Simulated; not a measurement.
# V_O (−1) in a 80-atom cell of In2O3 (R-3c), part 2 of 2

How does the lattice of In2O3 (R-3c) respond to V_O at charge −1, and which states lie at the filling edge? The model is a cell of 80 host atoms with 1 O taken out.

Plane-wave PAW DFT, r2SCAN and PBEsol; relaxation and single points of a defect supercell at fixed charge in a uniform background.

So far: Starting point; Geometry, r2SCAN.

### Step 3. Levels and charges at this geometry

Level of this step: plane-wave PAW DFT, r2SCAN; single point of a charged defect supercell on the structure relaxed with r2SCAN; PAW set soft_1.

Defect states can disperse in a cell of this size, so the energy is taken again at a 2×2×2 shifted mesh, on the relaxed structure. This run also reports how far each state near the gap is spread, and the spin density at the nuclei.

The sampling is now a 2×2×2 shifted mesh.

The input, qm1_M1.point/input.yaml:

```yaml
crystal:
  checkpoint: "../qm1_M1.relax.run"
  host: checkpoint
total_charge: -1
basis:
  ecutwfc: 500
  xc_grid: 2
hamiltonian:
  xc: r2scan
  pseudopotentials: { kind: paw, paw: { folder: soft_1 } }
kpoints:
  mp_grid: { grid: [2, 2, 2], shift: [0.5, 0.5, 0.5] }
magnetization:
  spin_polarized: true
  initial_magnetization: 1
  spin_locking: { lock_magnetization: hard }
scf:
  occupations: { method: fermi_dirac, width: 0.01 }
  max_iter: 80
output:
  forces: true
  eigenvalues: true
  charged_corrections:
    epsilon: [5.22, 5.22, 4.98]
    static_epsilon: [12.14, 12.14, 15.15]
    defect_position: [0.523294, 0.375, 0.726706]
  eigenstates: { localisation: true }
  populations: true
  efg: {}
  band_densities: [{ bands: [v1, v1] }, { bands: [c1, c1] }]
  write_density: true
  write_potential: true
  volumetric_format: npy
checkpoint:
  read: "../qm1_M1.relax.run"
  write: "../qm1_M1.point.run"
  compress: false
  write_wavefunctions: false
  write_every: 100000
```

Command:

```
dft run input.yaml --threads 8 --pin off --max-ram 15073MiB --backend cpu --events-out ev --progress --plain --runs-dir out
```

Numbers of over 12 decimals in the logs are rounded to 6 here.

Output:

```text
[...]
crystal.checkpoint: the structure is that of <dir>, a `relax` run, at its step 5: its result, under r2scan at a charge of -1 e; 79 atoms read, 0 with a starting moment; crystal.structure_sha256 for this input is
In: output.efg is read without spin–orbit coupling, which moves field gradients at and beside such atoms by some per cent and up to a factor of two; PAW files take it under magnetization.noncollinear and magnetization.spin_orbit
[...]
Crystal: 79 atoms, lattice volume = 1020.616 Å³
Basis set: ecut = 500 eV, 25859 PW (Γ), exchange–correlation on 180×180×180 points (8 copies of the dense FFT grid, shifted against one another)
Bands: 429, of which v1, the nominal top of the filled ones, is band 350 counted from 1 (349 counted from 0)
Symmetry: 1 space group operations
[...]
k-points: 4 of 8 (time reversal used)
[...]
Stability of the state it starts from, as read at its close in the collinear treatment: not read, because the mixer in use, unlike msr1, does not test its closes by its own steps (another_mixer); its run was given moments
Starting moments: Σ|m| = 1 μB on 79 of 79 sites; this step starts from the density that it was given
[...]
SCF iter  11: F=-206311.761439 eV  HF=-206311.761439 eV  |F-HF|=9.72e-9  |Δ(HF+E_count)|=   3.71e-8  Δρ=1.00e-6 (↑9.93e-7 ↓1.00e-6)  dr2=3.06e-8  dr2_τ=3.41e-10  dr2_m=5.94e-10  M=1.000 μB ∫|m|=1.049 μB  ethr=1.43e-11  ⟨swp⟩=7.2  Hψ=17082  notcnv=0
SCF 1 converged in 11 iterations: F = -206311.761439 eV  dr2 = 3.06e-8
[...]
this state was not tested for a lower state beside it, because the mixer in use, unlike msr1, does not test its closes by its own steps (another_mixer; see scf.mixing.algorithm and scf.lower_state_search)
SCF converged after 11 iterations
Magnetization: 1.0000 μB (350.0000 up, 349.0000 down)
Absolute magnetization: 1.0321 μB (∫|ρ↑−ρ↓|, with the PAW one-centre terms)
[...]
Per-site moments (μB) at R_I (Å): [(0.00307779, 0.874916), (0.00199746, 0.875591), (0.00439594, 0.875957), [... 76 left out ...]
Free energy (F): -206311.761439 eV
[...]
Internal energy: -206311.761439 eV  (E = F + TS)
E sigma→0 (E₀):  -206311.761439 eV
Fermi energy:    11.484085 (↑ 11.953670, ↓ 10.790640) eV
[...]
--- Forces (eV/Å), atoms counted from 1 ---
  atom   1  In    -0.00424670     0.00779144    -0.04849718
  atom   2  In     0.03208166    -0.03848666     0.11200105
  [... 3 atoms left out ...]
  atom   6  O      0.00241405    -0.12402075     0.00702736
  [... 4 atoms left out ...]
  atom  11  In     0.10071678     0.12705034     0.20155310
  atom  12  In     0.05844073     0.15248384    -0.20134451
  [... 5 atoms left out ...]
  atom  18  O      0.07355500    -0.07267167    -0.19960277
  atom  19  O     -0.08468281     0.03788477    -0.14197006
  [... 17 atoms left out ...]
  atom  37  O     -0.10962054    -0.06167986    -0.00545104
  atom  38  O     -0.10294326     0.02555321     0.20267741
  [... 14 atoms left out ...]
  atom  53  In    -0.34433678    -0.00233568     0.25687181
  [... 5 atoms left out ...]
  atom  59  O      0.07419809    -0.05324431     0.14323492
  [... 13 atoms left out ...]
  atom  73  In     0.17121912    -0.30379297    -0.25972215
  [... 6 atoms left out ...]
  max |Σ_I F_I| component: 7.34e-4 eV/Å
--- PAW observables at the nuclei: V_zz in 10²¹ V/m², potentials from the cell's mean, atoms counted from 1 ---
  [... 10 lines on atoms farther from the defect left out ...]
  atom   6  O  V_zz =    -4.216687   η = 0.2413   by run symmetry: allowed
            electrostatic potential = -627.296122 V   contact ρ = 2157.211701 e/Å³   contact ρ_s (e/Å³): all electrons +0.334385, valence +0.335959
  [... 8 lines on atoms farther from the defect left out ...]
  atom  11  In V_zz =    +9.001579   η = 0.0684   by run symmetry: allowed
[...]
atom  12  In V_zz =    +9.003672   η = 0.0691   by run symmetry: allowed
[...]
atom  18  O  V_zz =    -4.863482   η = 0.7450   by run symmetry: allowed
[...]
atom  19  O  V_zz =    -4.484890   η = 0.6721   by run symmetry: allowed
[...]
atom  37  O  V_zz =    -4.217776   η = 0.2392   by run symmetry: allowed
[...]
atom  38  O  V_zz =    -4.862702   η = 0.7441   by run symmetry: allowed
[...]
atom  53  In V_zz =    +4.846658   η = 0.6875   by run symmetry: allowed
[...]
atom  59  O  V_zz =    -4.484254   η = 0.6721   by run symmetry: allowed
[...]
atom  73  In V_zz =    +4.856016   η = 0.6970   by run symmetry: allowed
[...]
F Makov-Payne    = n/a  (the rows are of the electrons' constant alone; dft place-levels tells what screens the charge)
[...]
--- Band table (eV; the first three rows and the last of 8) ---
[...]
[... further k-points left out ...]
--- Löwdin populations: 79 sites ---
  site symbol       q [e]    m [muB]
     0     In     11.7670     0.0143
     1     In     11.7646     0.0114
  [... 3 atoms left out ...]
     5      O      6.7869     0.0111
  [... 4 atoms left out ...]
    10     In     11.8342     0.0178
    11     In     11.8341     0.0178
  [... 5 atoms left out ...]
    17      O      6.7848     0.0173
    18      O      6.7912     0.0111
  [... 17 atoms left out ...]
    36      O      6.7869     0.0110
    37      O      6.7847     0.0172
  [... 14 atoms left out ...]
    52     In     12.0565     0.0572
  [... 5 atoms left out ...]
    58      O      6.7912     0.0111
  [... 13 atoms left out ...]
    72     In     12.0545     0.0569
  [... 6 atoms left out ...]
  spilling = 0.003695 (of n_electrons = 699.000000)
--- Band densities, each state counted as filled ---
  window                                       electrons  max residual (eV)  cut levels
  bands: [v1, v1]                    1.000000 + 1.000000             4.7e-4           0
  bands: [c1, c1]                    1.000000 + 1.000000             2.9e-4           0
```

Wall time 5.2 min (8 threads of Arm Neoverse V2, shared host); peak memory 11 GiB; 41 min of CPU time.

Under r2SCAN at a 2×2×2 shifted mesh the largest force component on this structure is 0.34 eV/Å, so it isn't at rest in these settings.

From eigenstates.tsv, first k-point; energies on the run's zero. The participation number counts the atoms that a state is spread over, of 79; bands count from 0.

| spin | band | energy (eV) | occupation | participation | largest share on | share |
| --- | --- | --- | --- | --- | --- | --- |
| down | 343 | 8.348 | 1.00 | 36.4 | O25 | 0.07 |
| down | 344 | 8.366 | 1.00 | 41.8 | O66 | 0.05 |
| down | 345 | 8.375 | 1.00 | 36.5 | O8 | 0.05 |
| down | 346 | 8.382 | 1.00 | 44.0 | O50 | 0.04 |
| down | 347 | 8.401 | 1.00 | 27.3 | O55 | 0.10 |
| down | 348 | 9.892 | 1.00 | 23.6 | In53 | 0.12 |
| down | 349 | 11.286 | 0.00 | 40.6 | In53 | 0.08 |
| down | 350 | 12.526 | 0.00 | 68.6 | In53 | 0.03 |
| down | 351 | 13.073 | 0.00 | 15.4 | In73 | 0.16 |
| down | 352 | 13.245 | 0.00 | 26.2 | In11 | 0.10 |
| down | 353 | 13.722 | 0.00 | 47.1 | In12 | 0.06 |
| up | 344 | 8.347 | 1.00 | 42.5 | O66 | 0.05 |
| up | 345 | 8.357 | 1.00 | 38.4 | O8 | 0.05 |
| up | 346 | 8.363 | 1.00 | 45.3 | O50 | 0.04 |
| up | 347 | 8.383 | 1.00 | 28.0 | O55 | 0.09 |
| up | 348 | 9.796 | 1.00 | 21.7 | In53 | 0.13 |
| up | 349 | 11.207 | 1.00 | 44.2 | In53 | 0.08 |
| up | 350 | 12.486 | 0.00 | 68.5 | In53 | 0.03 |
| up | 351 | 13.007 | 0.00 | 14.8 | In73 | 0.17 |
| up | 352 | 13.206 | 0.00 | 25.8 | In11 | 0.10 |
| up | 353 | 13.692 | 0.00 | 47.3 | In12 | 0.06 |
| up | 354 | 13.791 | 0.00 | 57.4 | In3 | 0.03 |

Valence electrons by atom (Löwdin), nearest atoms first, with the excess over far atoms of the same element, which can also hold differences between inequivalent host sites (the log counts sites from 0):

| atom | distance from the centre (Å) | electrons | excess |
| --- | --- | --- | --- |
| In53 | 1.98 | 12.056 | 0.289 |
| In73 | 1.98 | 12.054 | 0.287 |
| In12 | 2.36 | 11.834 | 0.066 |
| In11 | 2.36 | 11.834 | 0.066 |
| O6 | 2.76 | 6.787 | -0.004 |
| O37 | 2.76 | 6.787 | -0.004 |
| O38 | 2.91 | 6.785 | -0.006 |
| O18 | 2.92 | 6.785 | -0.006 |

The atoms' spheres hold 0.51 of the 1 μB, none over 0.02 μB.

Contact couplings A = (2/3) μ0 ge μB gN μN ρs / (2S h), for each element's most abundant magnetic isotope:

| atom | isotope | distance from the centre (Å) | contact spin density (e/Å³) | A (MHz) |
| --- | --- | --- | --- | --- |
| In53 | 115In | 1.98 | 3.43 | 501.1 |
| In73 | 115In | 1.98 | 3.41 | 497.9 |
| In24 | 115In | 4.75 | 3.05 | 446.0 |
| In3 | 115In | 4.75 | 3.05 | 445.7 |
| In23 | 115In | 6.15 | 2.83 | 412.7 |
| In4 | 115In | 6.16 | 2.82 | 412.4 |
| In21 | 115In | 5.15 | 2.62 | 382.5 |
| In71 | 115In | 5.14 | 2.62 | 382.4 |
| In60 | 115In | 5.98 | 2.56 | 373.6 |
| In61 | 115In | 5.98 | 2.56 | 373.2 |

Spin density in the bc plane at fractional x = 0.523, through the centre, with atoms of O and In within 0.45 Å of it.

Ten even steps from '0' (-0.02 × 1e-2 e/Å³) to '9' (1.43 × 1e-2 e/Å³), each cell a mean:
```
000000000000000000000000000000000
000000000000000000000000000000110
000000000000000000000000000011110
000000011111000000000000000001110
002310012332210000011000000000000
002771013455443100024200000153000
000232001356666531013210000068200
000000000134678753100000000014200
000000000012357753210000000000000
100000000000123553100000000000000
110000000000001234310000000000000
001000000000000011211000000000000
000000000000000000000000000000000
000000000000000000000000000000110
000000000000000000000000000011111
000000000000000000000000000001111
001100000000000000000000000000010
001320000014200000023100000032000
000110000005971000002200000169300
111000000000242001100000000014200
110100000000000000000000000000000
100001000000000001000100000000000
110001000000000001100010000000000
011100000000000000111111000000000
```
Columns run along b (11.6 Å), rows up along c (11.6 Å). Atoms in or near the plane, at fractional coordinates: O at (0.12, 0.27), O at (0.13, 0.77), O at (0.63, 0.27), O at (0.62, 0.78), In at (0.07, 0.07), O at (0.38, 0.23), In at (0.07, 0.57), In at (0.57, 0.07), O at (0.87, 0.23), In at (0.56, 0.58), O at (0.88, 0.73).

Electrostatic potential energy in the bc plane at fractional x = 0.523, through the centre, with atoms of O and In within 0.45 Å of it. With pseudopotentials it is smooth inside the atoms' cores, unlike the true potential.

Values in eV, 13 rows by 16 columns, each cell a mean:
```
 14  12  10  11  11   4   2  10  13  12  10  11  11   3   3  11
 13  14  14  14  13   7  -4   4  13  14  14  14  13   6  -7   3
 11  -3   7  11  12  13  10   9  10  -6   8  12  12  -1   5   8
  9   0  -4  10  10  13  14  10   8  -2  -2  11  11 -13 -21   7
-11 -14   5  13  12  13  14   6 -17 -13   7  13  13  13   4   7
 -3 -23 -16   9  13  14  14  11  -8 -23  -9  11  13  14  14  13
 12   5   0   9  11   8  11  13  12   4   3  11  11   8  10  13
 14  14  13  13  12   2  -6   7  14  14  14  14  12   0  -8   6
 12  11  13  13  13  10   2   4  11  11  13  13  14  10   1   4
 10 -13  -3  11  10 -15  -7  10  10 -12  -3  11  11 -15  -8  10
 -1   1   6  12  11   2 -16   4  -1   1   5  12  11   2 -15   4
-13 -24  -6  12  14  14  14  10 -13 -24  -7  12  14  14  14  11
  6 -12 -13   8  12  12  13  13   6 -12 -14   7  12  12  14  13
```
Columns run along b (11.6 Å; values clipped at the 3rd and 97th percentile), rows up along c (11.6 Å). Atoms in or near the plane, at fractional coordinates: O at (0.12, 0.27), O at (0.13, 0.77), O at (0.63, 0.27), O at (0.62, 0.78), In at (0.07, 0.07), O at (0.38, 0.23), In at (0.07, 0.57), In at (0.57, 0.07), O at (0.87, 0.23), In at (0.56, 0.58), O at (0.88, 0.73).

Valence density in the bc plane at fractional x = 0.523, through the centre, with atoms of O and In within 0.45 Å of it. It is the smooth field of the valence electrons, not physical close to the nuclei.

Ten steps, logarithmic in the rise over the least value, from '0' (0.0 e/Å³) to '9' (7.1 e/Å³), each cell a mean:
```
000122222344431000012222123443210
000011111134443100000111112344421
111000000112444321110000011245532
233321000011233333432100112233433
346653211111112224676421124554322
246876322111111123578642235798632
234676432221112223467753224799853
344444322111112345544442112468864
577743211111112357875321111124444
479974211111001247998521121101122
247886322332100024688632233210000
013454322344210001245432234432000
000122222344431000012221123443200
000001111134443100000111112355421
111000000123454321100000011245542
333321001223334323332100112233433
356653112355532224566421124554322
246875322468874223578742235798632
235676422358997422367753224799853
344444321135787544444543212468864
577643211112344446776322111124444
479974211111012236898632111101122
247886322332100013688742233210000
013564322344210001245542234432000
```
Columns run along b (11.6 Å), rows up along c (11.6 Å). Atoms in or near the plane, at fractional coordinates: O at (0.12, 0.27), O at (0.13, 0.77), O at (0.63, 0.27), O at (0.62, 0.78), In at (0.07, 0.07), O at (0.38, 0.23), In at (0.07, 0.57), In at (0.57, 0.07), O at (0.87, 0.23), In at (0.56, 0.58), O at (0.88, 0.73).

### Step 4. Single point on the relaxed structure, PBEsol

PBEsol on the same structure is run to see how far the result rests on the functional, though not on the errors that semilocal functionals share; the sampling changes too, to one point at (¼, ¼, ¼), so differences hold both changes.

The sampling is now one point at (¼, ¼, ¼).

The input, qm1_M1.pbesol/input.yaml:

```yaml
crystal:
  checkpoint: "../qm1_M1.relax.run"
  host: checkpoint
total_charge: -1
basis:
  ecutwfc: 420
  xc_grid: 2
hamiltonian:
  xc: pbesol
  pseudopotentials: { kind: paw, paw: { folder: soft_1 }, xc_functional: pbe }
kpoints:
  mp_grid: { grid: [1, 1, 1], shift: [0.25, 0.25, 0.25] }
magnetization:
  spin_polarized: true
  initial_magnetization: 1
  spin_locking: { lock_magnetization: hard }
scf:
  occupations: { method: fermi_dirac, width: 0.01 }
  max_iter: 80
output:
  forces: true
  eigenvalues: true
  charged_corrections:
    epsilon: [5.22, 5.22, 4.98]
    static_epsilon: [12.14, 12.14, 15.15]
    defect_position: [0.523294, 0.375, 0.726706]
checkpoint:
  write: "../qm1_M1.pbesol.run"
  compress: false
  write_wavefunctions: false
  write_every: 100000
```

Output:

```text
[...]
Crystal: 79 atoms, lattice volume = 1020.616 Å³
Basis set: ecut = 420 eV, 20049 PW (Γ), exchange–correlation on 160×160×160 points (8 copies of the dense FFT grid, shifted against one another)
Bands: 429, of which v1, the nominal top of the filled ones, is band 350 counted from 1 (349 counted from 0)
Symmetry: 1 space group operations
[...]
k-points: 1
[...]
Starting moments: Σ|m| = 1 μB on 79 of 79 sites
[...]
SCF iter   1: F=—  HF=-203176.123434 eV  |F-HF|=—  |Δ(HF+E_count)|=         —  Δρ=3.04e-2 (↑2.94e-2 ↓3.04e-2)  dr2=2.42e1  dr2_m=8.78e-3  M=1.000 μB ∫|m|=1.012 μB  β_m=0.30  ethr=3.10e-3  ⟨swp⟩=6.0  Hψ=3208  notcnv=0  defer=8
[...]
--- Forces (eV/Å), atoms counted from 1 ---
  atom   1  In     0.00530603     0.00392047    -0.00975015
  atom   2  In    -0.03037037     0.01256539    -0.02074062
  [... 3 atoms left out ...]
  atom   6  O     -0.01165880     0.07956433     0.00520271
  [... 4 atoms left out ...]
  atom  11  In    -0.04444257    -0.05847099    -0.06200001
  atom  12  In    -0.02980291    -0.06580981     0.06223502
  [... 5 atoms left out ...]
  atom  18  O      0.00712499     0.07908189     0.06830228
  atom  19  O      0.00218406     0.00054979     0.04444333
  [... 17 atoms left out ...]
  atom  37  O      0.07367572     0.02773775    -0.00382752
  atom  38  O      0.06171726     0.04396601    -0.06502763
  [... 14 atoms left out ...]
  atom  53  In     0.17142702    -0.01137968    -0.10814342
  [... 5 atoms left out ...]
  atom  59  O     -0.00148758     0.00331138    -0.04345118
  [... 13 atoms left out ...]
  atom  73  In    -0.09433819     0.13767763     0.10503328
  [... 6 atoms left out ...]
  max |Σ_I F_I| component: 1.63e-5 eV/Å
[...]
--- Band table (eV) ---
[...]
[key lines of the parts left out:]
SCF converged after 12 iterations
Magnetization: 1.0000 μB (350.0000 up, 349.0000 down)
Free energy (F): -203170.045749 eV
Fermi energy:    10.939605 (↑ 11.480746, ↓ 10.357714) eV
```

Wall time 46 s (8 threads); peak memory 4.3 GiB.

Under PBEsol at one point at (¼, ¼, ¼) the largest force component on this structure is 0.17 eV/Å, so it isn't at rest in these settings. Filled and empty levels lie 0.14 eV apart, against 0.16 eV under r2SCAN at the same k-points.

The atoms' spheres hold 0.47 of the 1 μB, none over 0.04 μB.

From the caveats of place-levels on the r2SCAN run of this state at a 2×2×2 shifted mesh, each cut to its opening words:

- charge −1 (1 μB): how wide its charge is, is not read beside other atoms or cores, and a band state would take no correction
- charge −1 (1 μB): a band-filling correction moves a carrier to the host's band edge, which changes its energy by -1.441 eV
- charge −1 (1 μB): the host's ions (past the first shell or, of a walk that freed a part, those that it held) aren't shown at rest: they stand up to 0.075 Å off their sites, 0.67 [...]
- charge −1 (1 μB): its displacements don't fall off away from the defect: farther atoms stand 0.015 Å off the host's places
- charge −1 (1 μB): its moments are held at its close (magnetization.spin_locking), by a field of 0.198 eV a Bohr magneton, and its energy and levels are of the state that this [...]
- charge −1 (1 μB): flagged: stability check not made

### Step 5. Outcome

* charge: −1
* total moment: 1.00 μB, locked in the input
* energy gained in the first finished relaxation of this state as set up: 1.67 eV, from the randomly displaced start
* largest displacement from the ideal sites (r2SCAN): 0.16 Å
* atoms nearest to the centre (r2SCAN): In 1.98, In 1.98, In 2.36, In 2.36, O 2.76, O 2.76 Å
* states at the filling edge: highest filled above lowest empty

What this shows: At charge −1 the cell relaxes by 1.67 eV from its start (a figure that depends in part on that start) in its first finished relaxation; after the last one (r2SCAN) atoms stand up to 0.16 Å from the ideal sites. place-levels (r2SCAN) holds charge −1 at 1 μB, and puts (0/−1) at 1.81 eV (with band filling) (no change of the lowest state) above the valence top, with a gap of 1.80 eV. The energy fell by 1.668 eV from the randomly displaced start; against the sites as typed, In53 ends farthest off, by 0.16 Å, once the mean shift is taken out. Under r2SCAN at a 2×2×2 shifted mesh the largest force component on this structure is 0.34 eV/Å, so it isn't at rest in these settings. Against a neutral run at the same places, place-levels reads the difference in charge as wide (3.92 Å where it is widest against the cell, wide from 1.57 Å); the carrier so read can be that of either run. Under r2SCAN at a 2×2×2 shifted mesh, the highest filled level lies above the lowest empty one, over k-points or spin channels, under a smearing of 0.01 eV. Under r2SCAN at a 2×2×2 shifted mesh, the place-levels run that reads this state adds a band-filling term of -1.44 eV, which it does where it finds carriers beyond a band edge of the host. Under r2SCAN the spin or a carrier reads as spread out; as far as it is, those hyperfine couplings shrink as the cell grows and aren't those of a centre alone. Under PBEsol at one point at (¼, ¼, ¼), the place-levels run that reads this state adds a band-filling term of -1.16 eV, which it does where it finds carriers beyond a band edge of the host. Keep in mind: r2SCAN makes the gap too small and tends to spread out bound carriers; spin–orbit coupling, which can matter with heavy atoms, is left out; force components of up to 0.34 eV/Å remain in a run at the final settings.

[Logs are printed without paths, hosts, clocks, repeated set-up lines and the standing remarks that a program may print on its own settings, such as how far it seeks lower states.]

[Hosts, paths, dates, database ids (printed as entryN), source tags and the programs' standing remarks are cut or masked in the printed files.]

[A defect's name tells the site on which it was built; relaxed atoms can leave that site.]

[For some hosts the program warned that the k-mesh of the response run may be too coarse for force constants and the static dielectric constant; such warnings are not shown here.]
